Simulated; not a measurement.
# LiMgVO4 (Cmcm):V_Mg, thermodynamic levels from a 56-atom cell

Charge states of V_Mg in LiMgVO4 (Cmcm), set against the band edges. Model: a cell of 56 host atoms with 1 Mg taken out.

Calculated with an electronic-structure code; place-levels on PBEsol runs: charge-transition levels and formation energies with image-charge correction and potential alignment at the atomic sites.

### Step 1. The structure

The cell holds 55 atoms: 8 Li, 7 Mg, 8 V and 32 O. Its edges and angles: a = 10.594 Å, b = 8.385 Å, c = 10.248 Å, α = 68.5°, β = 47.4°, γ = 64.1°. It derives from LiMgVO4 (space group Cmcm). Nearest the centre at fractional (0.250, 0.750, 0.750): O25 at 2.08 Å, O41 at 2.08 Å, O33 at 2.12 Å, O51 at 2.12 Å, O47 at 2.12 Å, O29 at 2.12 Å, Mg12 at 3.11 Å, Mg9 at 3.11 Å.

Known beforehand: the electronic dielectric constant, (3.63, 3.69, 3.60), and the static one, (12.15, 8.58, 7.38), from a response run on this crystal (DFPT, PBEsol) at that run's own cell.

The cell's shortest repeat is 8.4 Å.

### Step 2. Charge states

A transition level is the Fermi level at which two charge states cost the same, so each charge needs its own total energy, at its own relaxed structure.

Each atom starts 0.05 Å or so off its site in a random direction: a symmetric start keeps its symmetry, and would miss off-centre moves and Jahn–Teller distortions. Forces are taken at one point at (¼, ¼, ¼). The cell holds 2 electrons more than the neutral one, with a uniform background that keeps it neutral on the whole.

The sampling was tested on the host first: at the k-points planned (1x1x1 shifted 0.25 0.25 0.25) its energy lies 0.001 eV an atom from the dense-mesh value, under the bound of 0.02 eV set for this test; that bounds the host's error, not the defect's.

One state's input; the others differ in charge, spin, start and seed, and in occupations where the table says so.

File qm2.relax/input.yaml:

```yaml
crystal:
  lattice:
    - [0.0, 8.5717248, 6.22503206]
    - [5.61714234, 0.0, 6.22503206]
    - [5.61714234, 8.5717248, 0.0]
  atoms:
    - { symbol: Li, position: [0.4561773, 0.2938227, 0.2061773] }
    - { symbol: Li, position: [0.4561773, 0.2938227, 0.7061773] }
    - { symbol: Li, position: [0.9561773, 0.7938227, 0.2061773] }
    - { symbol: Li, position: [0.9561773, 0.7938227, 0.7061773] }
    - { symbol: Li, position: [0.0438227, 0.2061773, 0.2938227] }
[... 1 atom line left out ...]
    - { symbol: Li, position: [0.5438227, 0.7061773, 0.2938227] }
    - { symbol: Li, position: [0.5438227, 0.7061773, 0.7938227] }
    - { symbol: Mg, position: [0.0, 0.5, 0.0] }
    - { symbol: Mg, position: [0.0, 0.5, 0.5] }
[... 2 atom lines left out ...]
    - { symbol: Mg, position: [0.25, 0.75, 0.25] }
[... 3 atom lines left out ...]
    - { symbol: V, position: [0.30234376, 0.44765624, 0.05234376] }
    - { symbol: V, position: [0.30234376, 0.44765624, 0.55234376] }
    - { symbol: V, position: [0.80234376, 0.94765624, 0.05234376] }
[... 1 atom line left out ...]
    - { symbol: V, position: [0.19765624, 0.05234376, 0.44765624] }
    - { symbol: V, position: [0.19765624, 0.05234376, 0.94765624] }
    - { symbol: V, position: [0.69765624, 0.55234376, 0.44765624] }
[... 2 atom lines left out ...]
    - { symbol: O, position: [0.35567399, 0.61446977, 0.88553023] }
[... 3 atom lines left out ...]
    - { symbol: O, position: [0.25754378, 0.99245622, 0.76235582] }
[... 3 atom lines left out ...]
    - { symbol: O, position: [0.24245622, 0.50754378, 0.73764418] }
[... 7 atom lines left out ...]
    - { symbol: O, position: [0.14432601, 0.88553023, 0.61446977] }
[... 5 atom lines left out ...]
    - { symbol: O, position: [0.98764418, 0.76235582, 0.99245622] }
[... 3 atom lines left out ...]
    - { symbol: O, position: [0.51235582, 0.73764418, 0.50754378] }
[... 3 atom lines left out ...]
    - { symbol: O, position: [0.63553023, 0.89432601, 0.60567399] }
  supercell: [1, 1, 1]
  defects: [{ vacancy: 13 }]
total_charge: -2
basis:
  ecutwfc: 420
  xc_grid: 2
hamiltonian:
  xc: pbesol
kpoints:
  mp_grid: { grid: [1, 1, 1], shift: [0.25, 0.25, 0.25] }
scf:
  occupations: { method: fixed }
  max_iter: 100
output:
  forces: true
  charged_corrections: { epsilon: [3.63, 3.69, 3.6], static_epsilon: [12.15, 8.58, 7.38] }
relax:
  f_tol: 0.02
  max_steps: 80
  random_displacement: { amplitude: 0.05, seed: 6120 }
checkpoint:
  write: "../qm2.relax.run"
  compress: false
  write_wavefunctions: true
  write_every: 100000
```

Launch:

```console
$ dft run input.yaml --threads 4 --pin off --max-ram 7536MiB --backend cpu --events-out ev --progress --plain --runs-dir out
```

The relaxed structure is kept and the sampling changed to a 2×2×2 shifted mesh.

The run of this state that the levels use, under PBEsol:

File qm2.point/input.yaml:

```yaml
crystal:
  checkpoint: "../qm2.relax.run"
  host: checkpoint
total_charge: -2
basis:
  ecutwfc: 420
  xc_grid: 2
hamiltonian:
  xc: pbesol
kpoints:
  mp_grid: { grid: [2, 2, 2], shift: [0.5, 0.5, 0.5] }
scf:
  occupations: { method: fermi_dirac, width: 0.01 }
  max_iter: 100
output:
  forces: true
  eigenvalues: true
  charged_corrections:
    epsilon: [3.63, 3.69, 3.6]
    static_epsilon: [12.15, 8.58, 7.38]
    defect_position: [0.25, 0.75, 0.75]
  eigenstates: { localisation: true }
  populations: true
checkpoint:
  read: "../qm2.relax.run"
  write: "../qm2.point.run"
  compress: false
  write_wavefunctions: false
  write_every: 100000
```

Relaxations under PBEsol at one point at (¼, ¼, ¼); times on 4 threads of Arm Neoverse V1, shared host:

```
charge  moment (μB)  occupations        outcome  steps  largest displacement against the far atoms (Å)     time
    −2            0        fixed      converged      6                                            0.20     48 s
    −1            1        fixed      converged      7                                            0.20  2.4 min
     0            0        fixed  not converged      3                                               -     87 s
     0            0  fermi-dirac      converged      9                                            0.21  1.9 min
     0            2        fixed      converged      9                                            0.22  2.9 min
    +1            1        fixed  not converged      1                                               -  4.7 min
    +1            1  fermi-dirac      converged      8                                            0.24  2.9 min
    +1            3        fixed      converged     11                                            0.30  3.5 min
```

Single points under PBEsol at a 2×2×2 shifted mesh; times on 4 threads of Arm Neoverse V1, shared host:

```
charge  moment (μB)  occupations    outcome     time
    −2            0  fermi-dirac  converged     41 s
    −1            1  fermi-dirac  converged  2.1 min
     0            0  fermi-dirac  converged     66 s
     0            2  fermi-dirac  converged  2.7 min
    +1            1  fermi-dirac  converged  1.9 min
    +1            3  fermi-dirac  converged  2.2 min
```

Distances (Å) from the ideal centre to the nearest atoms after relaxation with PBEsol:

```
charge  moment (μB)      1.      2.      3.      4.      5.      6.
    −2            0  O 2.22  O 2.23  O 2.32  O 2.32  O 2.32  O 2.32
    −1            1  O 2.22  O 2.23  O 2.32  O 2.32  O 2.32  O 2.32
     0            0  O 2.22  O 2.22  O 2.32  O 2.33  O 2.33  O 2.33
     0            2  O 2.21  O 2.22  O 2.32  O 2.33  O 2.34  O 2.34
    +1            1  O 2.22  O 2.22  O 2.34  O 2.34  O 2.35  O 2.35
    +1            3  O 2.23  O 2.24  O 2.34  O 2.35  O 2.35  O 2.35
```

### Step 3. place-levels, PBEsol

A charged cell interacts with its images and the background, and its potential has another zero than the host's. place-levels removes the first by a point-charge model, screened by the static dielectric constant since the ions have relaxed around the charge, and the second by comparing potentials at atoms far from the defect.

The host is a run of the defect-free crystal in the same cutoffs, grids and k-points, so that basis and sampling errors cancel in part in the differences. Its band edges come from a run of the primitive cell that searches the zone for them. The host is run in a cell of 28 atoms on a matching mesh. Chemical potentials are energies per atom of Mg (hcp), run with the same functional and cutoff.

File levels.point.yaml:

```yaml
host:
  run: host.point.run
  levels_from: { run: edges.point.run }
states: [qm2.point.run, qm1_M1.point.run, q0.point.run, q0_M2.point.run, qp1_M1.point.run, qp1_M3.point.run]
geometry_from:
  qm2.point.run: qm2.relax.run
  qm1_M1.point.run: qm1_M1.relax.run
  q0.point.run: q0.relax_smeared.run
  q0_M2.point.run: q0_M2.relax.run
  qp1_M1.point.run: qp1_M1.relax_smeared.run
  qp1_M3.point.run: qp1_M3.relax.run
  host.point.run: host.relax.run
chemical_potentials:
  Mg:
    energy: -1912.053531
    dataset: "<sha256 of the dataset>"
epsilon: [3.63, 3.69, 3.6]
static_epsilon: [12.15, 8.58, 7.38]
vertical:
  - { from: qm2.point.run, to: qm2.point_neutral.run }
  - { from: qm1_M1.point.run, to: qm1_M1.point_neutral.run }
  - { from: qp1_M1.point.run, to: qp1_M1.point_neutral.run }
  - { from: qp1_M3.point.run, to: qp1_M3.point_neutral.run }
```

Launch:

```console
$ dft place-levels levels.point.yaml -- --threads 4 --pin off --max-ram 7536MiB
```

Numbers of over 12 decimals in the logs are rounded to 6 here.

Output:

```text
[... repeated set-up lines and file paths are left out, and long positions are rounded to six places ...]
(+1/0) 0.000 eV above the valence edge (-0.205 eV without the band-filling correction), 3.414 eV under the conduction edge
(0/-1) 0.066 eV above the valence edge, 3.348 eV under the conduction edge
(-1/-2) 0.505 eV above the valence edge, 2.909 eV under the conduction edge
formation energy of charge +1: +9.570 eV with the Fermi level at the valence edge
formation energy of charge 0: +9.570 eV with the Fermi level at the valence edge
formation energy of charge -1: +9.636 eV with the Fermi level at the valence edge
formation energy of charge -2: +10.141 eV with the Fermi level at the valence edge
vertical -2 to 0: no energy, since no alignment is typed
  the change from vertical[0].from (qm2.point.run) to vertical[0].to (qm2.point_neutral.run): by its potential at epsilon [3.63, 3.69, 3.6] it stands at 0.250 0.252 0.256, with an rms radius of about 5.4 Å (2.5 3.4 3.4 Å across the planes of the cell's [...]
vertical -1 to 0: no energy, since no alignment is typed
  the change from vertical[1].from (qm1_M1.point.run) to vertical[1].to (qm1_M1.point_neutral.run): by its potential at epsilon [3.63, 3.69, 3.6] it stands at 0.251 0.251 0.250, with an rms radius of about 5.2 Å (2.6 3.2 3.2 Å across the planes of the cell's [...]
vertical +1 to 0: no energy, since no alignment is typed
  the change from vertical[2].from (qp1_M1.point.run) to vertical[2].to (qp1_M1.point_neutral.run): by its potential at epsilon [3.63, 3.69, 3.6] it stands at 0.259 0.235 0.296, with an rms radius of about 4.9 Å (2.0 3.2 3.0 Å across the planes of the cell's [...]
vertical +1 to 0: no energy, since no alignment is typed
  the change from vertical[3].from (qp1_M3.point.run) to vertical[3].to (qp1_M3.point_neutral.run): by its potential at epsilon [3.63, 3.69, 3.6] it stands at 0.182 0.078 0.239, with an rms radius of about 4.7 Å (2.0 3.2 2.8 Å across the planes of the cell's [...]
  edges by pbesol of host.levels_from (edges.point.run), its mesh sampled to repeats of 30.74 Å (the valence edge +0.114 eV and the conduction edge -0.045 eV from those of the host's own run), gap 3.414 eV; the host is sampled to repeats of 16.77 Å
  the defect's cells are sampled to repeats of 16.77 Å, like sampling
  charge +1: -56094.8436 eV with its correction of -0.279 eV, at epsilon [12.15, 8.58, 7.38], aligned at sites: -0.5459 eV, mean over 27 atomic sites at or beyond 4.19 Å from the defect at [0.2500, 0.7500, 0.7500], with +0.014380 for the charge's moments and [...]
  states[5] (qp1_M3.point.run): levels filled in part (TS 0.002 eV): its energy is of no whole electron's
  charge 0: +0.000 eV for its dipole among its images, +0.000 omitted
  states[3] (q0_M2.point.run): levels filled in part (TS 0.004 eV): its energy is of no whole electron's
  charge -1: -56084.3696 eV with its correction of +0.544 eV, at epsilon [12.15, 8.58, 7.38], aligned at sites: -0.2771 eV, mean over 27 atomic sites at or beyond 4.19 Å from the defect at [0.2500, 0.7500, 0.7500], with +0.051623 for the charge's moments and [...]
  states[1] (qm1_M1.point.run): levels filled in part (TS 0.004 eV): its energy is of no whole electron's
  charge -2: -56078.5578 eV with its correction of +1.403 eV, at epsilon [12.15, 8.58, 7.38], aligned at sites: -0.1681 eV, mean over 27 atomic sites at or beyond 4.19 Å from the defect at [0.2500, 0.7500, 0.7500], with +0.060396 for the charge's moments and [...]
  charge +1: states[4] (qp1_M1.point.run) stands 0.001 eV higher, with a moment of 1.00 μB against 3.00
  states[4] (qp1_M1.point.run): levels filled in part (TS 0.001 eV): its energy is of no whole electron's
  charge 0: states[2] (q0.point.run) stands 0.062 eV higher, with a moment of 0.00 μB against 2.00
  states[2] (q0.point.run): levels filled in part (TS 0.015 eV): its energy is of no whole electron's
  of states[5] (qp1_M3.point.run): it parts from the run at its places by a charge that spreads by about 3.2 Å along one vector (1.3 Å or more is wide), by its potential at epsilon [3.63, 3.69, 3.6], taken for that of held ions (one typed too small widens [...]
  of states[1] (qm1_M1.point.run): it parts from the run at its places by a charge that spreads by about 3.2 Å along one vector (1.3 Å or more is wide), by its potential at epsilon [3.63, 3.69, 3.6], taken for that of held ions (one typed too small widens [...]
  of states[0] (qm2.point.run): it parts from the run at its places by a charge that spreads by about 3.4 Å along one vector (1.3 Å or more is wide), by its potential at epsilon [3.63, 3.69, 3.6], taken for that of held ions (one typed too small widens it), [...]
  of states[4] (qp1_M1.point.run): it parts from the run at its places by a charge that spreads by about 3.2 Å along one vector (1.3 Å or more is wide), by its potential at epsilon [3.63, 3.69, 3.6], taken for that of held ions (one typed too small widens [...]
  of vertical[0].from (qm2.point.run): its displacements don't fall off away from the defect: farther atoms stand 0.017 Å off the host's places. [...]
  vertical[0].to (qm2.point_neutral.run): levels filled in part (TS 0.014 eV): its energy is of no whole electron's
  of vertical[0].to (qm2.point_neutral.run): its displacements don't fall off away from the defect: farther atoms stand 0.017 Å off the host's places. [...]
  vertical[1].from (qm1_M1.point.run): levels filled in part (TS 0.004 eV): its energy is of no whole electron's
  of vertical[1].from (qm1_M1.point.run): its displacements don't fall off away from the defect: farther atoms stand 0.012 Å off the host's places. [...]
  vertical[1].to (qm1_M1.point_neutral.run): levels filled in part (TS 0.015 eV): its energy is of no whole electron's
  of vertical[1].to (qm1_M1.point_neutral.run): its displacements don't fall off away from the defect: farther atoms stand 0.012 Å off the host's places. [...]
  vertical[2].from (qp1_M1.point.run): levels filled in part (TS 0.001 eV): its energy is of no whole electron's
  of vertical[2].from (qp1_M1.point.run): of the run under geometry_from: seeded_moment_not_kept; [...]
  vertical[2].to (qp1_M1.point_neutral.run): levels filled in part (TS 0.014 eV): its energy is of no whole electron's
  vertical[3].from (qp1_M3.point.run): levels filled in part (TS 0.002 eV): its energy is of no whole electron's
  of vertical[3].from (qp1_M3.point.run): it parts from the run at its places by a charge that spreads by about 3.2 Å along one vector (1.3 Å or more is wide), by its potential at epsilon [3.63, 3.69, 3.6], taken for that of held ions (one typed too small [...]
  vertical[3].to (qp1_M3.point_neutral.run): levels filled in part (TS 0.012 eV): its energy is of no whole electron's
```

Run time: 0.58 s. Hardware: 4 threads of Arm Neoverse V1, shared host.

Under PBEsol the gap is 3.41 eV, (+1/0) 0.00 (with band filling), (0/−1) 0.07, (−1/−2) 0.51 eV.

(Continued in part 2 of 2.)

[Logs are printed without paths, hosts, clocks, repeated set-up lines and the standing remarks that a program may print on its own settings, such as how far it seeks lower states.]

[Hosts, paths, dates, database ids (printed as entryN), source tags and the programs' standing remarks are cut or masked in the printed files.]

[Where a table of states has a column of steps, it counts the stored structures, which are thinned; the runs took as many ionic steps or more.]

[A defect's name tells the site on which it was built; relaxed atoms can leave that site.]

[For some hosts the program warned that the k-mesh of the response run may be too coarse for force constants and the static dielectric constant; such warnings are not shown here.]
